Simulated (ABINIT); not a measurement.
# A GW chain in ABINIT: AlN (P6_3/mmc), part 2 of 3

Aim: the G0W0 gap of AlN (P6_3/mmc) on LDA, step by step.

ABINIT 10.8.3; LDA and many-body steps on it, plane waves. Known limits of the many-body steps: not at the basis limit; coarse k mesh.

So far. Step 2 (Ground state): The gap is direct, at Γ.

### 3. Bands along the symmetry lines

Level of this step: DFT, LDA, plane waves, norm-conserving pseudopotentials (ABINIT).

Levels along a band path, at the cheap level, show where the edges lie and whether the meshes to come will hold them.

run.abi

```
acell 3*1.0 Angstrom
rprim 
  3.312115741816 -0.000000000004 0.000000000000
  -1.656057870905 2.868376372688 0.000000000000
  0.000000000000 0.000000000000 4.187563000000
ntypat 2
znucl 13 7
natom 4
typat 1 1 2 2
xred 
  0.333333333333 0.666666666667 0.750000000000
  0.666666666667 0.333333333333 0.250000000000
  0.333333333333 0.666666666667 0.250000000000
  0.666666666667 0.333333333333 0.750000000000
pp_dirpath "pseudos"
pseudos "Al.upf, N.upf"
ecut 36
iscf -2
irdden 1
kptopt 0
nkpt 75
kpt 
  0.00000000 0.00000000 0.00000000
  0.06250000 0.00000000 0.00000000
  0.12500000 0.00000000 0.00000000
  0.18750000 0.00000000 0.00000000
  0.25000000 0.00000000 0.00000000
  0.31250000 0.00000000 0.00000000
  0.37500000 0.00000000 0.00000000
  0.43750000 0.00000000 0.00000000
  0.50000000 0.00000000 0.00000000
  0.47916667 0.04166667 0.00000000
  0.45833333 0.08333333 0.00000000
  0.43750000 0.12500000 0.00000000
  0.41666666 0.16666666 0.00000000
  0.39583333 0.20833333 0.00000000
  0.37500000 0.25000000 0.00000000
  0.35416666 0.29166666 0.00000000
  0.33333333 0.33333333 0.00000000
  0.29166666 0.29166666 0.00000000
  0.25000000 0.25000000 0.00000000
  0.20833333 0.20833333 0.00000000
  0.16666666 0.16666666 0.00000000
  0.12500000 0.12500000 0.00000000
  0.08333333 0.08333333 0.00000000
  0.04166667 0.04166667 0.00000000
  0.00000000 0.00000000 0.00000000
  0.00000000 0.00000000 0.06250000
  0.00000000 0.00000000 0.12500000
  0.00000000 0.00000000 0.18750000
  0.00000000 0.00000000 0.25000000
  0.00000000 0.00000000 0.31250000
  0.00000000 0.00000000 0.37500000
  0.00000000 0.00000000 0.43750000
  0.00000000 0.00000000 0.50000000
  0.06250000 0.00000000 0.50000000
  0.12500000 0.00000000 0.50000000
  0.18750000 0.00000000 0.50000000
  0.25000000 0.00000000 0.50000000
  0.31250000 0.00000000 0.50000000
  0.37500000 0.00000000 0.50000000
  0.43750000 0.00000000 0.50000000
  0.50000000 0.00000000 0.50000000
  0.47916667 0.04166667 0.50000000
  0.45833333 0.08333333 0.50000000
  0.43750000 0.12500000 0.50000000
  0.41666666 0.16666666 0.50000000
  0.39583333 0.20833333 0.50000000
  0.37500000 0.25000000 0.50000000
  0.35416666 0.29166666 0.50000000
  0.33333333 0.33333333 0.50000000
  0.29166666 0.29166666 0.50000000
  0.25000000 0.25000000 0.50000000
  0.20833333 0.20833333 0.50000000
  0.16666666 0.16666666 0.50000000
  0.12500000 0.12500000 0.50000000
  0.08333333 0.08333333 0.50000000
  0.04166667 0.04166667 0.50000000
  0.00000000 0.00000000 0.50000000
  0.50000000 0.00000000 0.50000000
  0.50000000 0.00000000 0.43750000
  0.50000000 0.00000000 0.37500000
  0.50000000 0.00000000 0.31250000
  0.50000000 0.00000000 0.25000000
  0.50000000 0.00000000 0.18750000
  0.50000000 0.00000000 0.12500000
  0.50000000 0.00000000 0.06250000
  0.50000000 0.00000000 0.00000000
  0.33333333 0.33333333 0.50000000
  0.33333333 0.33333333 0.43750000
  0.33333333 0.33333333 0.37500000
  0.33333333 0.33333333 0.31250000
  0.33333333 0.33333333 0.25000000
  0.33333333 0.33333333 0.18750000
  0.33333333 0.33333333 0.12500000
  0.33333333 0.33333333 0.06250000
  0.33333333 0.33333333 0.00000000
istwfk *1
nband 15
nbdbuf 2
tolwfr 1e-08
nstep 40
prtwf 0
prtvol 0
indata_prefix "in"
outdata_prefix "out"
tmpdata_prefix "tmp"
```

On the command line:

```sh
$ OMP_NUM_THREADS=1 mpirun -n 4 abinit run.abi > log
```

Numbers of over 12 decimals in the logs are rounded to 6 here.

What it wrote:

```text
.Version 10.8.3 of ABINIT. v10.8.2 released Aug 2026.

 Symmetries : space group P6_3/m m c (#194); Bravais hP (primitive hexag.)
[... echo of the input left out ...]
== DATASET  1 ==================================================================
-   mpi_nproc: 4, omp_nthreads: 1 (-1 if OMP is not activated)

--- !DatasetInfo
iteration_state: {dtset: 1, }
dimensions: {natom: 4, nkpt: 75, mband: 15, nsppol: 1, nspinor: 1, nspden: 1, mpw: 2805, }
cutoff_energies: {ecut:  36.0, pawecutdg:  -1.0, }
electrons: {nelect:   1.60000000E+01, charge:   0.00000000E+00, occopt:   1.00000000E+00, tsmear:   1.00000000E-02, }

 Real(R)+Recip(G) space primitive vectors, cartesian coordinates (Bohr,Bohr^-1):
 R(1)=  6.2589916  0.0000000  0.0000000  G(1)=  0.1597701  0.0922433  0.0000000
 R(2)= -3.1294958  5.4204458  0.0000000  G(2)=  0.0000000  0.1844867  0.0000000
 R(3)=  0.0000000  0.0000000  7.9133472  G(3)=  0.0000000  0.0000000  0.1263688
 Unit cell volume ucvol=  2.6847237E+02 bohr^3
 Angles (23,13,12)=  9.00000000E+01  9.00000000E+01  1.20000000E+02 degrees

 getcut: wavevector=  0.0000  0.0000  0.0000  ngfft=  36  36  45
         ecut(hartree)=     36.000   => boxcut(ratio)=   2.05862

--- Pseudopotential description ------------------------------------------------
- Al Generated using ONCVPSP code by D. R. Hamann
- 13.00000   3.00000  180309                  znucl, zion, pspdat
12 -1012 2 -1 1854                            pspcod,pspxc,lmax,lloc,mmax
     nproj     2     2     2
  pspatm : epsatm=    0.57439143
         --- l  ekb(1:nproj) -->
             0    5.725870    0.726131
             1    6.190420    0.914022
             2   -4.229503   -0.925599
 pspatm: atomic psp has been read  and splines computed

- N Generated using ONCVPSP code by D. R. Hamann
-  7.00000   5.00000  180309                  znucl, zion, pspdat
12 -1012 1 -1 1058                            pspcod,pspxc,lmax,lloc,mmax
     nproj     2     2     0
  pspatm : epsatm=    5.30777321
         --- l  ekb(1:nproj) -->
[...]
pspatm: atomic psp has been read  and splines computed

--------------------------------------------------------------------------------

================================================================================
 prteigrs : about to open file out_EIG
 Non-SCF case, kpt    1 (  0.00000  0.00000  0.00000), residuals and eigenvalues=
  3.10E-09  5.30E-09  5.20E-09  2.03E-09  5.71E-09  5.97E-09  9.35E-09  3.14E-09
  7.81E-09  7.81E-09  1.41E-09  4.52E-09  6.11E-09  2.07E-05  3.53E-04
 -3.3554E-01 -1.9833E-01  2.1603E-02  1.5479E-01  1.5479E-01  2.1596E-01
  2.1596E-01  2.7484E-01  3.9603E-01  4.3142E-01  5.7190E-01  5.7190E-01
[...]
Non-SCF case, kpt    2 (  0.06250  0.00000  0.00000), residuals and eigenvalues=
  8.25E-09  2.47E-09  1.91E-09  3.40E-09  3.54E-09  3.34E-09  5.76E-09  5.25E-09
[...]
Non-SCF case, kpt   74 (  0.33333  0.33333  0.06250), residuals and eigenvalues=
[...]
Non-SCF case, kpt   75 (  0.33333  0.33333  0.00000), residuals and eigenvalues=
[...]
-2.3984E-01 -2.3984E-01  2.7583E-02  1.0839E-01  1.0839E-01  1.3657E-01
  1.3657E-01  1.8141E-01  4.6324E-01  4.9807E-01  5.9167E-01  5.9167E-01
[...]
--- !ResultsGS
iteration_state: {dtset: 1, }
comment   : Summary of ground state results
lattice_vectors:
- [  6.2589916,  -0.0000000,   0.0000000, ]
- [ -3.1294958,   5.4204458,   0.0000000, ]
- [  0.0000000,   0.0000000,   7.9133472, ]
lattice_lengths: [   6.25899,    6.25899,    7.91335, ]
lattice_angles: [ 90.000,  90.000, 120.000, ] # degrees, (23, 13, 12)
lattice_volume:   2.6847237E+02
convergence: {deltae:  0.000E+00, res2:  0.000E+00, residm:  9.997E-09, diffor:  0.000E+00, }
etotal    :  -2.56715052E+01
entropy   :   0.00000000E+00
fermie    :   2.74842722E-01
cartesian_stress_tensor: null
pressure_GPa: null
xred      :
- [  3.3333E-01,   6.6667E-01,   7.5000E-01, Al]
- [  6.6667E-01,   3.3333E-01,   2.5000E-01, Al]
- [  3.3333E-01,   6.6667E-01,   2.5000E-01,  N]
- [  6.6667E-01,   3.3333E-01,   7.5000E-01,  N]
cartesian_forces: null
force_length_stats: {min: null, max: null, mean: null, }

 Integrated electronic density in atomic spheres:
 ------------------------------------------------
 Atom  Sphere_radius  Integrated_density
[...]
================================================================================

 ----iterations are completed or convergence reached----

 Mean square residual over all n,k,spin=   52.450E-10; max=  99.965E-10
 reduced coordinates (array xred) for    4 atoms
[...]
0.333333333333      0.666666666667      0.250000000000
       0.666666666667      0.333333333333      0.750000000000

 cartesian coordinates (angstrom) at end:
    1      2e-12     1.912251     3.140672
    2      1.656058     0.956125     1.046891
    3      2e-12     1.912251     1.046891
    4      1.656058     0.956125     3.140672
 length scales=  1.889726125908  1.889726125908  1.889726125908 bohr
              =  1.000000000000  1.000000000000  1.000000000000 angstroms
 prteigrs : about to open file out_EIG
 Eigenvalues (hartree) for nkpt=  75  k points:
 kpt#   1, nband= 15, wtk=  1.00000, kpt=  0.0000  0.0000  0.0000 (reduced coord)
[...]
kpt#   2, nband= 15, wtk=  1.00000, kpt=  0.0625  0.0000  0.0000 (reduced coord)
[...]
kpt#   3, nband= 15, wtk=  1.00000, kpt=  0.1250  0.0000  0.0000 (reduced coord)
[...]
kpt#  74, nband= 15, wtk=  1.00000, kpt=  0.3333  0.3333  0.0625 (reduced coord)
  -0.23955   -0.23955    0.02852    0.09800    0.09800    0.14768    0.14768    0.17862
   0.46661    0.49866    0.59172    0.59172    0.68049    0.69609    0.69609
 kpt#  75, nband= 15, wtk=  1.00000, kpt=  0.3333  0.3333  0.0000 (reduced coord)
  -0.23984   -0.23984    0.02758    0.10839    0.10839    0.13657    0.13657    0.18141
   0.46324    0.49807    0.59167    0.59167    0.68043    0.70901    0.71080

== END DATASET(S) ==============================================================
================================================================================

 -outvars: echo values of variables after computation  --------
            nband          15
             nkpt          75
          spgroup         194
 [... the other variables as echoed above ...]

 Calculation completed.
```

The job ended after 17 s (4 MPI ranks of Arm Neoverse V1, shared host; peak memory 0.3 GiB).

This step gave:

```
gap                        : 3.298 eV
k of the valence top       : 0, 0, 0
k of the conduction bottom : 0, 0, 0
least direct gap           : 3.298 eV
```

The gap is 3.298 eV, as in the run before at this level.

The electronic bands at the labelled points (eV, zero at the top of the highest filled band; v1 is the highest filled band, c1 the lowest empty one):

| point | v4 | v3 | v2 | v1 | c1 | c2 | c3 | c4 |
| --- | --- | --- | --- | --- | --- | --- | --- | --- |
| Γ | -3.27 | -1.60 | -1.60 | 0.00 | 3.30 | 4.26 | 8.08 | 8.08 |
| halfway | -3.98 | -3.21 | -1.44 | -1.11 | 4.64 | 5.98 | 7.59 | 8.71 |
| M | -4.49 | -4.32 | -2.89 | -1.46 | 3.74 | 7.01 | 7.12 | 9.15 |
| halfway | -4.49 | -4.27 | -3.08 | -2.02 | 4.87 | 5.85 | 7.89 | 8.76 |
| K | -4.53 | -3.76 | -3.76 | -2.54 | 5.13 | 6.07 | 8.62 | 8.62 |
| halfway | -4.93 | -2.99 | -1.74 | -1.42 | 5.23 | 6.51 | 7.08 | 7.65 |
| Γ | -3.27 | -1.60 | -1.60 | 0.00 | 3.30 | 4.26 | 8.08 | 8.08 |
| halfway | -3.04 | -1.86 | -1.86 | -1.38 | 4.39 | 4.91 | 7.84 | 7.84 |
| A | -2.47 | -2.47 | -2.47 | -2.47 | 5.59 | 5.59 | 8.29 | 8.29 |
| halfway | -2.89 | -2.89 | -1.87 | -1.87 | 5.29 | 5.29 | 8.92 | 8.92 |
| L | -3.25 | -3.25 | -1.74 | -1.74 | 4.98 | 4.98 | 9.13 | 9.13 |
| halfway | -4.33 | -4.33 | -1.12 | -1.12 | 5.74 | 5.74 | 8.84 | 8.84 |
| H | -5.16 | -5.16 | -0.81 | -0.81 | 6.77 | 6.77 | 7.96 | 7.96 |
| halfway | -3.44 | -3.44 | -1.53 | -1.53 | 5.52 | 5.52 | 8.83 | 8.83 |
| A | -2.47 | -2.47 | -2.47 | -2.47 | 5.59 | 5.59 | 8.29 | 8.29 |
| jump to L | -3.25 | -3.25 | -1.74 | -1.74 | 4.98 | 4.98 | 9.13 | 9.13 |
| halfway | -4.16 | -3.43 | -2.08 | -1.50 | 4.39 | 4.96 | 8.95 | 9.87 |
| M | -4.49 | -4.32 | -2.89 | -1.46 | 3.74 | 7.01 | 7.12 | 9.15 |
| jump to H | -5.16 | -5.16 | -0.81 | -0.81 | 6.77 | 6.77 | 7.96 | 7.96 |
| halfway | -6.11 | -3.53 | -1.91 | -1.91 | 6.20 | 6.32 | 8.47 | 8.47 |
| K | -4.53 | -3.76 | -3.76 | -2.54 | 5.13 | 6.07 | 8.62 | 8.62 |

### 4. Empty states on the mesh, 3×3×2 mesh, 38 bands

The sums over transitions need many empty states on a uniform mesh; this step solves for them.

run.abi

```
acell 3*1.0 Angstrom
rprim 
  3.312115741816 -0.000000000004 0.000000000000
  -1.656057870905 2.868376372688 0.000000000000
  0.000000000000 0.000000000000 4.187563000000
ntypat 2
znucl 13 7
natom 4
typat 1 1 2 2
xred 
  0.333333333333 0.666666666667 0.750000000000
  0.666666666667 0.333333333333 0.250000000000
  0.333333333333 0.666666666667 0.250000000000
  0.666666666667 0.333333333333 0.750000000000
pp_dirpath "pseudos"
pseudos "Al.upf, N.upf"
ecut 36
ngkpt 3 3 2
nshiftk 1
shiftk 0 0 0
kptopt 1
chksymbreak 0
iscf -2
irdden 1
istwfk *1
nband 38
nbdbuf 4
tolwfr 1e-09
nstep 60
prtvol 0
indata_prefix "in"
outdata_prefix "out"
tmpdata_prefix "tmp"
```

What it wrote:

```text
.Version 10.8.3 of ABINIT. v10.8.2 released Aug 2026.

 Symmetries : space group P6_3/m m c (#194); Bravais hP (primitive hexag.)
[... echo of the input left out ...]
== DATASET  1 ==================================================================
-   mpi_nproc: 4, omp_nthreads: 1 (-1 if OMP is not activated)

--- !DatasetInfo
iteration_state: {dtset: 1, }
dimensions: {natom: 4, nkpt: 6, mband: 38, nsppol: 1, nspinor: 1, nspden: 1, mpw: 2794, }
cutoff_energies: {ecut:  36.0, pawecutdg:  -1.0, }
electrons: {nelect:   1.60000000E+01, charge:   0.00000000E+00, occopt:   1.00000000E+00, tsmear:   1.00000000E-02, }

 Real(R)+Recip(G) space primitive vectors, cartesian coordinates (Bohr,Bohr^-1):
 R(1)=  6.2589916  0.0000000  0.0000000  G(1)=  0.1597701  0.0922433  0.0000000
 R(2)= -3.1294958  5.4204458  0.0000000  G(2)=  0.0000000  0.1844867  0.0000000
 R(3)=  0.0000000  0.0000000  7.9133472  G(3)=  0.0000000  0.0000000  0.1263688
 Unit cell volume ucvol=  2.6847237E+02 bohr^3
 Angles (23,13,12)=  9.00000000E+01  9.00000000E+01  1.20000000E+02 degrees

 getcut: wavevector=  0.0000  0.0000  0.0000  ngfft=  36  36  45
         ecut(hartree)=     36.000   => boxcut(ratio)=   2.05862

--- Pseudopotential description ------------------------------------------------
- Al Generated using ONCVPSP code by D. R. Hamann
- 13.00000   3.00000  180309                  znucl, zion, pspdat
12 -1012 2 -1 1854                            pspcod,pspxc,lmax,lloc,mmax
     nproj     2     2     2
  pspatm : epsatm=    0.57439143
         --- l  ekb(1:nproj) -->
             0    5.725870    0.726131
             1    6.190420    0.914022
             2   -4.229503   -0.925599
 pspatm: atomic psp has been read  and splines computed

- N Generated using ONCVPSP code by D. R. Hamann
-  7.00000   5.00000  180309                  znucl, zion, pspdat
12 -1012 1 -1 1058                            pspcod,pspxc,lmax,lloc,mmax
     nproj     2     2     0
  pspatm : epsatm=    5.30777321
         --- l  ekb(1:nproj) -->
[...]
pspatm: atomic psp has been read  and splines computed

--------------------------------------------------------------------------------

================================================================================
 prteigrs : about to open file out_EIG
 Non-SCF case, kpt    1 (  0.00000  0.00000  0.00000), residuals and eigenvalues=
  4.63E-10  6.92E-11  3.37E-10  1.21E-10  5.93E-10  8.95E-11  4.75E-10  2.64E-10
  1.04E-10  1.65E-10  5.61E-11  5.53E-10  3.44E-10  2.71E-10  1.83E-10  7.70E-11
  4.56E-10  2.06E-10  2.95E-10  3.53E-10  1.77E-10  4.28E-10  7.84E-10  4.16E-10
[...]
8.31E-10  8.60E-10  2.81E-11  1.69E-08  1.30E-09  1.91E-06
 -3.3554E-01 -1.9833E-01  2.1603E-02  1.5479E-01  1.5479E-01  2.1596E-01
  2.1596E-01  2.7484E-01  3.9603E-01  4.3142E-01  5.7190E-01  5.7190E-01
[...]
1.4520E+00  1.5693E+00  1.5693E+00  1.6220E+00  1.6672E+00  1.6672E+00
  1.6963E+00  1.6963E+00
 prteigrs : prtvol=0 or 1, do not print more k-points.

--- !ResultsGS
iteration_state: {dtset: 1, }
comment   : Summary of ground state results
lattice_vectors:
- [  6.2589916,  -0.0000000,   0.0000000, ]
- [ -3.1294958,   5.4204458,   0.0000000, ]
- [  0.0000000,   0.0000000,   7.9133472, ]
lattice_lengths: [   6.25899,    6.25899,    7.91335, ]
lattice_angles: [ 90.000,  90.000, 120.000, ] # degrees, (23, 13, 12)
lattice_volume:   2.6847237E+02
convergence: {deltae:  0.000E+00, res2:  0.000E+00, residm:  9.966E-10, diffor:  0.000E+00, }
etotal    :  -2.56715052E+01
entropy   :   0.00000000E+00
fermie    :   2.74842722E-01
cartesian_stress_tensor: null
pressure_GPa: null
xred      :
- [  3.3333E-01,   6.6667E-01,   7.5000E-01, Al]
- [  6.6667E-01,   3.3333E-01,   2.5000E-01, Al]
- [  3.3333E-01,   6.6667E-01,   2.5000E-01,  N]
- [  6.6667E-01,   3.3333E-01,   7.5000E-01,  N]
cartesian_forces: null
force_length_stats: {min: null, max: null, mean: null, }

 Integrated electronic density in atomic spheres:
 ------------------------------------------------
 Atom  Sphere_radius  Integrated_density
[...]
================================================================================

 ----iterations are completed or convergence reached----

 Mean square residual over all n,k,spin=   40.705E-11; max=  99.664E-11
 reduced coordinates (array xred) for    4 atoms
[...]
0.333333333333      0.666666666667      0.250000000000
       0.666666666667      0.333333333333      0.750000000000

 cartesian coordinates (angstrom) at end:
    1      2e-12     1.912251     3.140672
    2      1.656058     0.956125     1.046891
    3      2e-12     1.912251     1.046891
    4      1.656058     0.956125     3.140672
 length scales=  1.889726125908  1.889726125908  1.889726125908 bohr
              =  1.000000000000  1.000000000000  1.000000000000 angstroms
 prteigrs : about to open file out_EIG
 Eigenvalues (hartree) for nkpt=   6  k points:
 kpt#   1, nband= 38, wtk=  0.05556, kpt=  0.0000  0.0000  0.0000 (reduced coord)
[...]
0.71188    0.74011    0.86446    0.86446    0.90598    0.94189    1.09291    1.09464
   1.16813    1.16813    1.25532    1.25532    1.43800    1.43800    1.45197    1.56929
   1.56929    1.62201    1.66721    1.66721    1.69633    1.69633
 prteigrs : prtvol=0 or 1, do not print more k-points.

== END DATASET(S) ==============================================================
================================================================================

 -outvars: echo values of variables after computation  --------
            nband          38
             nkpt           6
          spgroup         194
 [... the other variables as echoed above ...]

 Calculation completed.
```

Elapsed: 6.3 s, on 4 MPI ranks; peak memory 0.25 GiB.

Numbers from this step:

```
gap                                                           : 3.298 eV
k of the valence top                                          : 0, 0, 0
k of the conduction bottom                                    : 0, 0, 0
least direct gap                                              : 3.298 eV
k points computed                                             : 6
lowest point of the top converged band, above the valence top : 31.30 eV
```

On this mesh the gap is 3.298 eV.

[end of part 2 of 3]

[Paths, hosts, dates, memory and timing lines, banners, echoed tables and standing remarks are left out of the program output.]

[Logs are printed without paths, hosts, clocks, repeated set-up lines and the standing remarks that a program may print on its own settings, such as how far it seeks lower states.]

[Runs of the session that timed out or met a known fault of the program may be left out.]

[Hosts, paths, dates, database ids (printed as entryN), source tags and the programs' standing remarks are cut or masked in the printed files.]

[G0W0 gaps are taken among the corrected bands and points alone; a level outside them can change the order at an edge.]

[Where the unnamed code stands beside ABINIT at settings called matched, ABINIT's density can come from a denser mesh and the files from another edition; pairs whose starting gaps differed by over 0.03 eV were left out, so agreement reads better than it is.]
